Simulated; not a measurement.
# Polarisability and absorbance of two-dimensional GaO (model structure), part 2 of 2

Wanted: the polarisability per area and the absorbance of a GaO (model structure) sheet. The cell was made here by substitution or stacking, whether or not such a phase is known.

DFT, PBE, plane-wave PAW, default files, scalar-relativistic, independent-particle optical response without local fields.

So far: Set-up; Relaxation.

## Step 3: Ground state and bands

The self-consistent density comes first; it also tells whether there is a gap, which decides the occupations and the need for a Drude term.

This step: DFT, PBE, plane-wave PAW, default files, scalar-relativistic, ground state.

The cell differs from the one that the last finished run ended in (c 31.662 → 18.970 Å).

File input.yaml:

```yaml
crystal:
  lattice:
    - [3.0992659645, 0.0, 0.0]
    - [4.6488989467, 2.6840430583, 0.0]
    - [0.0, 0.0, 18.97]
  atoms:
    - { symbol: Ga, position: [0.0, 0.0, 0.5660127689] }
    - { symbol: Ga, position: [0.0, 0.0, 0.4339872311] }
    - { symbol: O, position: [0.0, 0.6666666667, 0.6046176694] }
    - { symbol: O, position: [0.0, 0.6666666667, 0.3953823306] }
kpoints:
  mp_grid: { grid: [17, 17, 1] }
  band_path:
    path:
      - [0.0, 0.0, 0.0]
      - [0.0, -0.5, 0.0]
      - [0.33333333, 0.0, 0.0]
      - [0.0, 0.0, 0.0]
    npoints: 20
scf:
  occupations: { method: fermi_dirac, width: 0.05 }
  n_extra_bands: 8
hamiltonian:
  xc: pbe
  pseudopotentials: { kind: paw }
output:
  forces: true
  stress: true
  populations: true
  write_bands: true
  write_density: true
  write_potential: true
  elf: true
  volumetric_format: npy
```

Launch:

```console
dft run input.yaml --threads 4 --pin off --max-ram 8192MiB --backend cpu --events-out ev --progress --plain --runs-dir out
```

Numbers of over 12 decimals in the logs are rounded to 6 here.

Log:

```text
[...]
Crystal: 4 atoms, lattice volume = 157.803 Å³
Basis set: ecut = 420 eV, 3063 PW (Γ), exchange–correlation on 48×72×256 points (8 copies of the dense FFT grid, shifted against one another)
Bands: 27, of which v1, the nominal top of the filled ones, is band 19 counted from 1 (18 counted from 0)
Symmetry: 12 space group operations
[...]
k-points: 33 of 289 (time reversal used)
[...]
SCF iter   1: F=—  HF=-8701.700716 eV  |F-HF|=—  |Δ(HF+E_count)|=         —  Δρ=4.76e-3  dr2=4.31e-2  ethr=1.77e-3  ⟨swp⟩=6.7  Hψ=4635  notcnv=0  defer=17
[...]
SCF iter   7: F=-8701.692937 eV  HF=-8701.692937 eV  |F-HF|=6.11e-9  |Δ(HF+E_count)|=   2.43e-7  Δρ=4.11e-6  dr2=2.72e-8  ethr=2.63e-10  ⟨swp⟩=15.7  Hψ=7809  notcnv=0
SCF 1 converged in 7 iterations: F = -8701.692937 eV  dr2 = 2.72e-8
[...]
NSCF: frozen V_eff on 61 k-points
WARN: The output density's exchange-correlation potential varies sharply where the density is thin. Do not read a vacuum level from v_tot or v_xc, or from such a field of the output density. On a cell that repeats whose density bears no net charge and no dipole along the vacuum's axis use v_es (v_loc + v_h of the components); under efield.dipole_correction with no amplitude use v_es + v_field, which holds any externa [...]
SCF converged after 7 iterations
Free energy (F): -8701.692937 eV
[...]
Internal energy: -8701.692937 eV  (E = F + TS)
E sigma→0 (E₀):  -8701.692937 eV
Entropy (-TS):   -0.000000 eV (-0.000 meV/atom)
Fermi energy:    -1.271689 eV
[...]
--- Forces (eV/Å), atoms counted from 1 ---
  atom   1  Ga    -0.00000000    -0.00000000    -0.00473886
  atom   2  Ga    -0.00000000    -0.00000000     0.00473886
  atom   3  O     -0.00000000    -0.00000000     0.00514135
  atom   4  O     -0.00000000    -0.00000000    -0.00514135
  max |Σ_I F_I| component: 4.83e-16 eV/Å
--- Stress (GPa, compression-positive) ---
        0.009257      -0.000000      -0.000000
       -0.000000       0.009257      -0.000000
       -0.000000      -0.000000       0.010132
  P = ⅓ Tr σ = 0.0095 GPa (0.095 kbar)
--- Band table (eV; the first three rows and the last of 33) ---
  k-point 0: bands = [... 15 lower, -4.1557, -4.1178, -4.1178, -2.7593, -0.5786, 2.3434, 4.5175, 4.5283, ... 4 higher]
  k-point 1: bands = [... 15 lower, -4.3074, -4.1951, -4.1540, -2.6792, -0.3682, 2.4817, 4.5871, 4.5921, ... 4 higher]
  k-point 2: bands = [... 15 lower, -4.6957, -4.3069, -4.2568, -2.5268, 0.1448, 2.8457, 4.7601, 4.8160, ... 4 higher]
  k-point 32: bands = [... 15 lower, -6.7007, -4.6937, -4.2379, -2.1920, 1.5673, 3.6066, 4.3795, 5.7159, ... 4 higher]
--- Löwdin populations: 4 sites ---
  site symbol       q [e]
     0     Ga     12.3147
     1     Ga     12.3147
     2      O      6.6204
     3      O      6.6204
  spilling = 0.003416 (of n_electrons = 38.000000)
```

It took 6 s on 4 threads of Arm Neoverse V2, shared host; peak memory 0.53 GiB; 22 s of CPU time.

This step gave:

- free energy: -8701.6929 eV
- Fermi energy: -1.272 eV
- gap by band count: 1.608 eV
- electrons: 38
- symmetry operations: 12
- gap on the path: 1.605 eV
- least direct gap on the path: 2.181 eV

There is a gap, 1.60 eV on the path, so no carriers' term is needed. The cell is left with forces up to 0.01 eV/Å after its relaxation.

The electronic bands at the labelled points (eV, zero at the Fermi level; v1 is the highest filled band, c1 the lowest empty one):

| point | v4 | v3 | v2 | v1 | c1 | c2 | c3 | c4 |
| --- | --- | --- | --- | --- | --- | --- | --- | --- |
| Γ | -2.88 | -2.85 | -2.85 | -1.49 | 0.69 | 3.62 | 5.79 | 5.80 |
| halfway | -3.54 | -3.45 | -3.36 | -1.00 | 2.86 | 4.44 | 6.15 | 6.73 |
| M | -3.97 | -3.85 | -3.13 | -1.18 | 1.99 | 4.56 | 5.77 | 7.39 |
| halfway | -4.65 | -3.64 | -3.04 | -1.05 | 2.49 | 5.22 | 6.19 | 6.28 |
| K | -5.49 | -3.40 | -2.96 | -0.91 | 2.85 | 4.80 | 5.68 | 7.03 |
| halfway | -3.91 | -3.81 | -3.41 | -0.94 | 3.40 | 4.71 | 5.86 | 7.06 |
| Γ | -2.88 | -2.85 | -2.85 | -1.49 | 0.69 | 3.62 | 5.79 | 5.80 |

Electrostatic potential energy in the cb plane at fractional x = 0.000, with atoms of Ga and O within 0.2 Å of it. With pseudopotentials it is smooth inside the atoms' cores, unlike the true potential.

Values in eV, 7 rows by 16 columns, each cell a mean:
```
  5   5   5   5   5   3 -15 -15 -12 -18   2   5   5   5   5   5
  5   5   5   5   5   3 -15  -1   0 -14   0   5   5   5   5   5
  5   5   5   5   5   1 -21   1   2 -18  -3   5   5   5   5   5
  5   5   5   5   5   4  -1   0   1  -2   4   5   5   5   5   5
  5   5   5   5   5   4   1   1   1   1   4   5   5   5   5   5
  5   5   5   5   5   4  -4  -5  -3  -6   3   5   5   5   5   5
  5   5   5   5   5   3 -17 -18 -14 -20   1   5   5   5   5   5
```
Atoms in or near the plane, at fractional coordinates: Ga at (0.57, 0.00), Ga at (0.43, 0.00), O at (0.60, 0.67), O at (0.40, 0.67).

ELF in the cb plane at fractional x = 0.000, with atoms of Ga and O within 0.2 Å of it. It is the smooth field of the valence electrons, not physical close to the nuclei.

Values, 7 rows by 16 columns, each cell a mean:
```
0.00 0.00 0.00 0.00 0.00 0.09 0.18 0.28 0.38 0.16 0.12 0.01 0.00 0.00 0.00 0.00
0.00 0.00 0.00 0.00 0.04 0.51 0.70 0.26 0.21 0.65 0.61 0.07 0.00 0.00 0.00 0.00
0.00 0.00 0.00 0.00 0.06 0.61 0.68 0.25 0.15 0.65 0.70 0.10 0.00 0.00 0.00 0.00
0.00 0.00 0.00 0.00 0.01 0.23 0.43 0.13 0.11 0.39 0.29 0.02 0.00 0.00 0.00 0.00
0.00 0.00 0.00 0.00 0.00 0.01 0.04 0.08 0.09 0.05 0.01 0.00 0.00 0.00 0.00 0.00
0.00 0.00 0.00 0.00 0.00 0.01 0.10 0.28 0.32 0.12 0.02 0.00 0.00 0.00 0.00 0.00
0.00 0.00 0.00 0.00 0.00 0.03 0.12 0.27 0.37 0.12 0.04 0.00 0.00 0.00 0.00 0.00
```
Atoms in or near the plane, at fractional coordinates: Ga at (0.57, 0.00), Ga at (0.43, 0.00), O at (0.60, 0.67), O at (0.40, 0.67).

## Step 4: Spectrum

With the density converged, the vertical transitions are summed over the zone.

This step: DFT, PBE, plane-wave PAW, default files, scalar-relativistic, independent-particle optical response without local fields.

input.yaml, the sections that differ from step 3:

```yaml
kpoints:
  mp_grid: { grid: [17, 17, 1] }
scf:
  occupations: { method: fixed }
output:
  optics:
    e_range: [0, 12]
    de: 0.05
    sigma: 0.05
    nscf_kmesh: { grid: [30, 30, 1] }
    bands: { spectra_wanted_up_to: 12 }
# crystal, hamiltonian: as in step 3
```

Log:

```text
[...]
Crystal: 4 atoms, lattice volume = 157.803 Å³
Basis set: ecut = 420 eV, 3063 PW (Γ)
Bands: 23, of which v1, the nominal top of the filled ones, is band 19 counted from 1 (18 counted from 0)
Symmetry: 12 space group operations
[...]
k-points: 33 of 289 (time reversal used)
[...]
SCF iter   1: F=—  HF=-8701.700672 eV  |F-HF|=—  |Δ(HF+E_count)|=         —  Δρ=4.70e-3  dr2=4.22e-2  ethr=1.77e-3  ⟨swp⟩=5.2  Hψ=3340  notcnv=0  defer=66
[...]
SCF iter  10: F=-8701.693023 eV  HF=-8701.693023 eV  |F-HF|=2.18e-11  |Δ(HF+E_count)|=  5.46e-11  Δρ=5.88e-8  dr2=3.82e-12  ethr=1.00e-12  ⟨swp⟩=8.0  Hψ=3903  notcnv=0
SCF 1 converged in 10 iterations: F = -8701.693023 eV  dr2 = 3.82e-12
[...]
output.optics: what the bands over the 41 summed would add to eps1, eps2 and the energy-loss function is held between a lower and an upper bound (10 Lanczos steps). eps1, eps2 and their loss function (loss_summed_bands) are given on every row as the summed bands alone make them. Along an axis, on a row where the two bounds hold the loss function to about 1 % of the greater of itself and 0.5 % of |1/eps|, its cell (loss_completed) is given, with the completed eps1 and eps2 that it is formed of (a cell that is left empty reads nan in the table and null in the record). The two bounds hold it so along every axis on all 241 rows up to 12.000 eV. [rest of the remark cut]
SCF converged after 10 iterations
Free energy (F): -8701.693023 eV
[...]
Internal energy: -8701.693023 eV  (E = F + TS)
E sigma→0 (E₀):  -8701.693023 eV
Fermi energy:    -2.186699 eV
[...]
--- Band table (eV; the first three rows and the last of 33) ---
  k-point 0: bands = [... 15 lower, -4.1554, -4.1175, -4.1175, -2.7590, -0.5783, 2.3437, 4.5097, 4.5295]
  k-point 1: bands = [... 15 lower, -4.3071, -4.1948, -4.1538, -2.6789, -0.3679, 2.4820, 4.5842, 4.5883]
  k-point 2: bands = [... 15 lower, -4.6955, -4.3066, -4.2565, -2.5266, 0.1451, 2.8460, 4.7614, 4.8081]
  k-point 32: bands = [... 15 lower, -6.7004, -4.6935, -4.2377, -2.1917, 1.5676, 3.6070, 4.3798, 5.7162]
```

Wall time 38 s (4 threads); peak memory 1.4 GiB; 2.5 min of CPU time.

Read-outs, printed or worked out from the files:

| Property | Result |
| --- | --- |
| static polarisability along x | 2.501 Å |
| onset (0.5 % absorbance, or the direct gap if higher) | 3.107 eV |
| strongest absorbance peak | 3.762 eV |
| peak absorbance | 18.83 % |
| least direct gap on the mesh | 2.181 eV |
| bands summed | 41 |
| spectra valid up to | 16.26 eV |
| program's estimate of the k-sum error in Im epsilon | 0.98 % |
| electrons in the f-sum | 11.68 |

The absorbance of the free sheet, E ∥ x or y has structure finer than the step of the table below, so its rows give means over 0.25 eV, whole bins alone (the curve runs from 0 to 12 eV). Peaks (eV: height): 3.750: 18.7, 6.250: 12.9, 8.400: 14.2, 10.350: 12.0, 11.300: 14.6, 11.550: 15.3.

Table of absorbance of the free sheet, E ∥ x or y by photon energy; means over each step:

| photon energy (eV) | absorbance of the free sheet, E ∥ x or y (%) |
| --- | --- |
| 2.75 | 0 |
| 3.00 | 0.146 |
| 3.25 | 5.85 |
| 3.50 | 8.89 |
| 3.75 | 14.8 |
| 4.00 | 8.46 |
| 4.25 | 5.75 |
| 4.50 | 4.50 |
| 4.75 | 3.81 |
| 5.00 | 3.40 |
| 5.25 | 3.59 |
| 5.50 | 3.75 |
| 5.75 | 5.63 |
| 6.00 | 9.51 |
| 6.25 | 11.5 |
| 6.50 | 10.5 |
| 6.75 | 10.6 |
| 7.00 | 10.6 |
| 7.25 | 10.0 |
| 7.50 | 10.2 |
| 7.75 | 10.8 |
| 8.00 | 12.3 |
| 8.25 | 12.2 |
| 8.50 | 12.1 |
| 8.75 | 7.01 |
| 9.00 | 7.21 |
| 9.25 | 6.11 |
| 9.50 | 7.95 |
| 9.75 | 10.2 |
| 10.00 | 11.4 |
| 10.25 | 11.6 |
| 10.50 | 10.3 |
| 10.75 | 8.85 |
| 11.00 | 8.18 |
| 11.25 | 11.7 |
| 11.50 | 13.9 |
| 11.75 | 12.0 |

The Im polarisability per area, E ∥ x or y has structure finer than the step of the table below, so its rows give means over 0.5 eV, whole bins alone (the curve runs from 0 to 12 eV). Peaks (eV: height): 3.75: 9.75, 6.25: 3.73, 11.55: 2.48.

Table of Im polarisability per area, E ∥ x or y by photon energy; means over each step:

photon energy (eV), Im polarisability per area, E ∥ x or y (Å) and a bar:
```
      2.5       0.00 
      3.0       0.62 ####
      3.5       4.91 ##############################
      4.0       4.36 ###########################
      4.5       1.68 ##########
      5.0       1.14 #######
      5.5       1.20 #######
      6.0       2.62 ################
      6.5       2.98 ##################
      7.0       2.64 ################
      7.5       2.39 ###############
      8.0       2.63 ################
      8.5       2.36 ##############
      9.0       1.27 ########
      9.5       1.41 #########
     10.0       2.00 ############
     10.5       1.76 ###########
     11.0       1.35 ########
     11.5       2.15 #############
```

Table of Re polarisability per area, E ∥ x or y by photon energy:

| photon energy (eV) | Re polarisability per area, E ∥ x or y (Å) |
| --- | --- |
| 0.0 | 2.50 |
| 0.5 | 2.53 |
| 1.0 | 2.60 |
| 1.5 | 2.75 |
| 2.0 | 3.01 |
| 2.5 | 3.53 |
| 3.0 | 5.11 |
| 3.5 | 5.33 |
| 4.0 | -0.761 |
| 4.5 | 0.367 |
| 5.0 | 1.14 |
| 5.5 | 1.93 |
| 6.0 | 2.31 |
| 6.5 | 1.17 |
| 7.0 | 0.489 |
| 7.5 | 0.513 |
| 8.0 | 0.200 |
| 8.5 | -0.965 |
| 9.0 | -0.339 |
| 9.5 | 0.592 |
| 10.0 | -0.0656 |
| 10.5 | -0.454 |
| 11.0 | -0.0351 |
| 11.5 | -0.145 |
| 12.0 | -0.522 |

## Step 5: Static response with local fields

A static field by perturbation theory: the induced potential is included, and the Born charges come with it.

This step: DFT, PBE, plane-wave PAW, default files, scalar-relativistic, static field response by perturbation theory with local fields.

input.yaml, the sections that differ from step 4:

```yaml
crystal:
  lattice:
    - [3.0992659645, 0.0, 0.0]
    - [4.6488989467, 2.6840430583, 0.0]
    - [0.0, 0.0, 18.97]
  atoms:
    - { symbol: Ga, position: [0.0, 0.0, 0.5660127689] }
    - { symbol: Ga, position: [0.0, 0.0, 0.4339872311] }
    - { symbol: O, position: [0.0, 0.6666666667, 0.6046176694] }
    - { symbol: O, position: [0.0, 0.6666666667, 0.3953823306] }
  periodic: [true, true, false]
dielectric: {}
# kpoints, scf, hamiltonian: as in step 4
# output: removed
```

Log:

```text
[...]
Warning: crystal.symmetry: narrowed to the stabiliser of the run's FFT grids — unitary ops 12 → 6. A dielectric: run reduces its k-points by its symmetry operations and, unless it solves one direction alone, fills in the field directions that it does not solve by them, which is exact only for operations that map its FFT grids onto themselves: under any other, a row that it fills in would bear another direction's share of the grids' error, or an atom's Born charges a like atom's. Excluded: 6 operations. The run can therefore solve more perturbations, solve them on more k-points, or both, and cost more. [rest of the remark cut]
[...]
Crystal: 4 atoms, lattice volume = 264.018 Å³
Basis set: ecut = 420 eV, 5111 PW (Γ), exchange–correlation on 72×72×432 points (8 copies of the dense FFT grid, shifted against one another)
Bands: 23, of which v1, the nominal top of the filled ones, is band 19 counted from 1 (18 counted from 0)
Symmetry: 12 space group operations
k-points: 81 of 289 (irreducible under 2 space group operations, time reversal used)
[...]
SCF iter   1: F=—  HF=-8701.700627 eV  |F-HF|=—  |Δ(HF+E_count)|=         —  Δρ=3.64e-3  dr2=4.31e-2  ethr=1.77e-3  ⟨swp⟩=6.1  Hψ=9245  notcnv=0  defer=150
[...]
SCF iter   9: F=-8701.692826 eV  HF=-8701.692826 eV  |F-HF|=2.36e-11  |Δ(HF+E_count)|=   2.87e-9  Δρ=8.69e-8  dr2=2.01e-11  ethr=1.00e-12  ⟨swp⟩=13.2  Hψ=8950  notcnv=0
SCF 1 converged in 9 iterations: F = -8701.692826 eV  dr2 = 2.01e-11
[...]
DFPT response loops at Γ: preconditioner auto → none (the input reference at scf.mixing.eps_inf says where Resta's filter doesn't serve); β = 0.50; Broyden in place of MSR1
── the response to a field inside a basis, on 18×18×1 k-points: an SCF that follows is theirs, and a resumed run solves both again ──
Bands: 20, of which v1, the nominal top of the filled ones, is band 19 counted from 1 (18 counted from 0)
k-points: 90 of 324 (irreducible under 2 space group operations, time reversal used)
[...]
Eigensolver: Dense (90 Hₖ)
SCF iter   1: F=—  HF=-8701.687598 eV  |F-HF|=—  |Δ(HF+E_count)|=         —  Δρ=2.15e-4  dr2=2.98e-5  ethr=1.00e-1
[...]
SCF iter   4: F=-8701.687607 eV  HF=-8701.687607 eV  |F-HF|=2.01e-8  |Δ(HF+E_count)|=   3.07e-6  Δρ=5.81e-6  dr2=4.91e-8  ethr=3.04e-8
SCF 1 converged in 4 iterations: F = -8701.687607 eV  dr2 = 4.91e-8
[...]
SCF converged after 9 iterations
Free energy (F): -8701.692826 eV
[...]
Internal energy: -8701.692826 eV  (E = F + TS)
E sigma→0 (E₀):  -8701.692826 eV
Fermi energy:    -6.947171 eV
[...]
--- Band table (eV; the first three rows and the last of 81) ---
  k-point 0: bands = [... 15 lower, -8.9159, -8.8780, -8.8780, -7.5196, -5.3388, -2.4168, -0.3006, -0.1658]
  k-point 1: bands = [... 15 lower, -9.0677, -8.9554, -8.9143, -7.4396, -5.1284, -2.2785, -0.2393, -0.0912]
  k-point 2: bands = [... 15 lower, -9.4560, -9.0671, -9.0170, -7.2871, -4.6155, -1.9144, -0.0585, 0.1327]
  k-point 80: bands = [... 15 lower, -10.6572, -10.0607, -9.1663, -6.9510, -2.5826, -1.3195, -0.3179, 1.2022]
--- Dielectric response (ions clamped): 3 representative field directions + reference, inside a basis on a mesh of 324 k-points (Σ response iterations 21) ---
  ε∞ (high-frequency dielectric tensor):
        1.942996     0.000000     0.000000
        0.000000     1.942996     0.000000
        0.000000     0.000000     1.155171
  α∞ (the layer's polarisability for a field applied outside it; Å, Gaussian; ε∞ is over the cell's 31.738 Å):
        2.381687     0.000000     0.000000
        0.000000     2.381687     0.000000
        0.000000     0.000000     0.391908
  Born effective charges Z* (e; rows j = field, columns β = displacement):
    site 0:
         2.44279   -0.00000   -0.00000
         0.00000    2.44279    0.00000
         0.00000   -0.00000    0.37322
    site 1:
         2.44279   -0.00000    0.00000
         0.00000    2.44279   -0.00000
        -0.00000    0.00000    0.37322
    site 2:
        -2.44279    0.00000   -0.00000
        -0.00000   -2.44279    0.00000
        -0.00000    0.00000   -0.37322
    site 3:
        -2.44279    0.00000    0.00000
        -0.00000   -2.44279   -0.00000
         0.00000   -0.00000   -0.37322
  Z* charge neutrality: 4.590e-3 e pre-enforcement
  solved inside a basis spanned on kpoints, on 18×18×1 k-points, its susceptibility summed on 22×18×1: ε∞ is read to err by 4.8e-3, Z* by 1.6e-2 e (field_mesh: kpoints solves on kpoints); Z* is corrected for what the basis lacks
```

It took 96 s on 4 threads; peak memory 2.5 GiB; 6.1 min of CPU time.

This step gave:

| Quantity | Value |
| --- | --- |
| static polarisability along x | 2.382 Å |

Polarisability per area with local fields (Å):

```
2.38 0.00 0.00
0.00 2.38 0.00
0.00 0.00 0.39
```

Diagonal elements. Born, by row:

| atom | Z*xx (e) | Z*yy (e) | Z*zz (e) |
| --- | --- | --- | --- |
| Ga1 | 2.443 | 2.443 | 0.373 |
| Ga2 | 2.443 | 2.443 | 0.373 |
| O3 | -2.443 | -2.443 | -0.373 |
| O4 | -2.443 | -2.443 | -0.373 |

The principal values of the polarisability per area with local fields are 0.39, 2.38 and 2.38 Å.

## Step 6: Outcome

* gap on the path: 1.60 eV
* least direct gap on the path: 2.18 eV
* static polarisability along x: 2.50 Å
* onset (0.5 % absorbance, or the direct gap if higher): 3.11 eV
* strongest absorbance peak: 3.76 eV
* peak absorbance: 18.8 %
* static polarisability along x (static response with local fields): 2.38 Å

At this level (PBE, independent particles) the GaO sheet has a static in-plane polarisability of 2.50 Å (2.38 Å with local fields) and absorbs 0.0 % of green light at normal incidence. The gap is indirect (1.60 eV), so absorption without phonons can begin only at the direct gap of 2.18 eV. The absorbance passes 0.5 % only at 3.11 eV, 0.93 eV above the least direct gap: the lowest transitions are weak or forbidden for this polarisation, or few states take part. In the base run the highest peak of the absorbance is 18.8 % of normally incident light, at 3.76 eV (E ∥ x, up to 12 eV). With local fields and the functional's kernel the static response is 2.38 against 2.50 for independent particles (-5 %). In the base spectrum excitons and phonon-assisted transitions are missing, and so are local fields; PBE gaps are as a rule too small, which pulls the onset down and the polarisability up. In the base run ε includes the program's bounded estimate of what the bands above those summed add. In the base run the cell is 19.0 Å high, and the in-plane polarisability is (ε − 1) times that height over 4π; a run in another cell uses its own height. Besides steps told in other documents, this task had 1 step that the program refused or didn't finish; those not told in a step above aren't shown.

[Logs are printed without paths, hosts, clocks, repeated set-up lines and the standing remarks that a program may print on its own settings, such as how far it seeks lower states.]

[Hosts, paths, dates, database ids (printed as entryN), source tags and the programs' standing remarks are cut or masked in the printed files.]
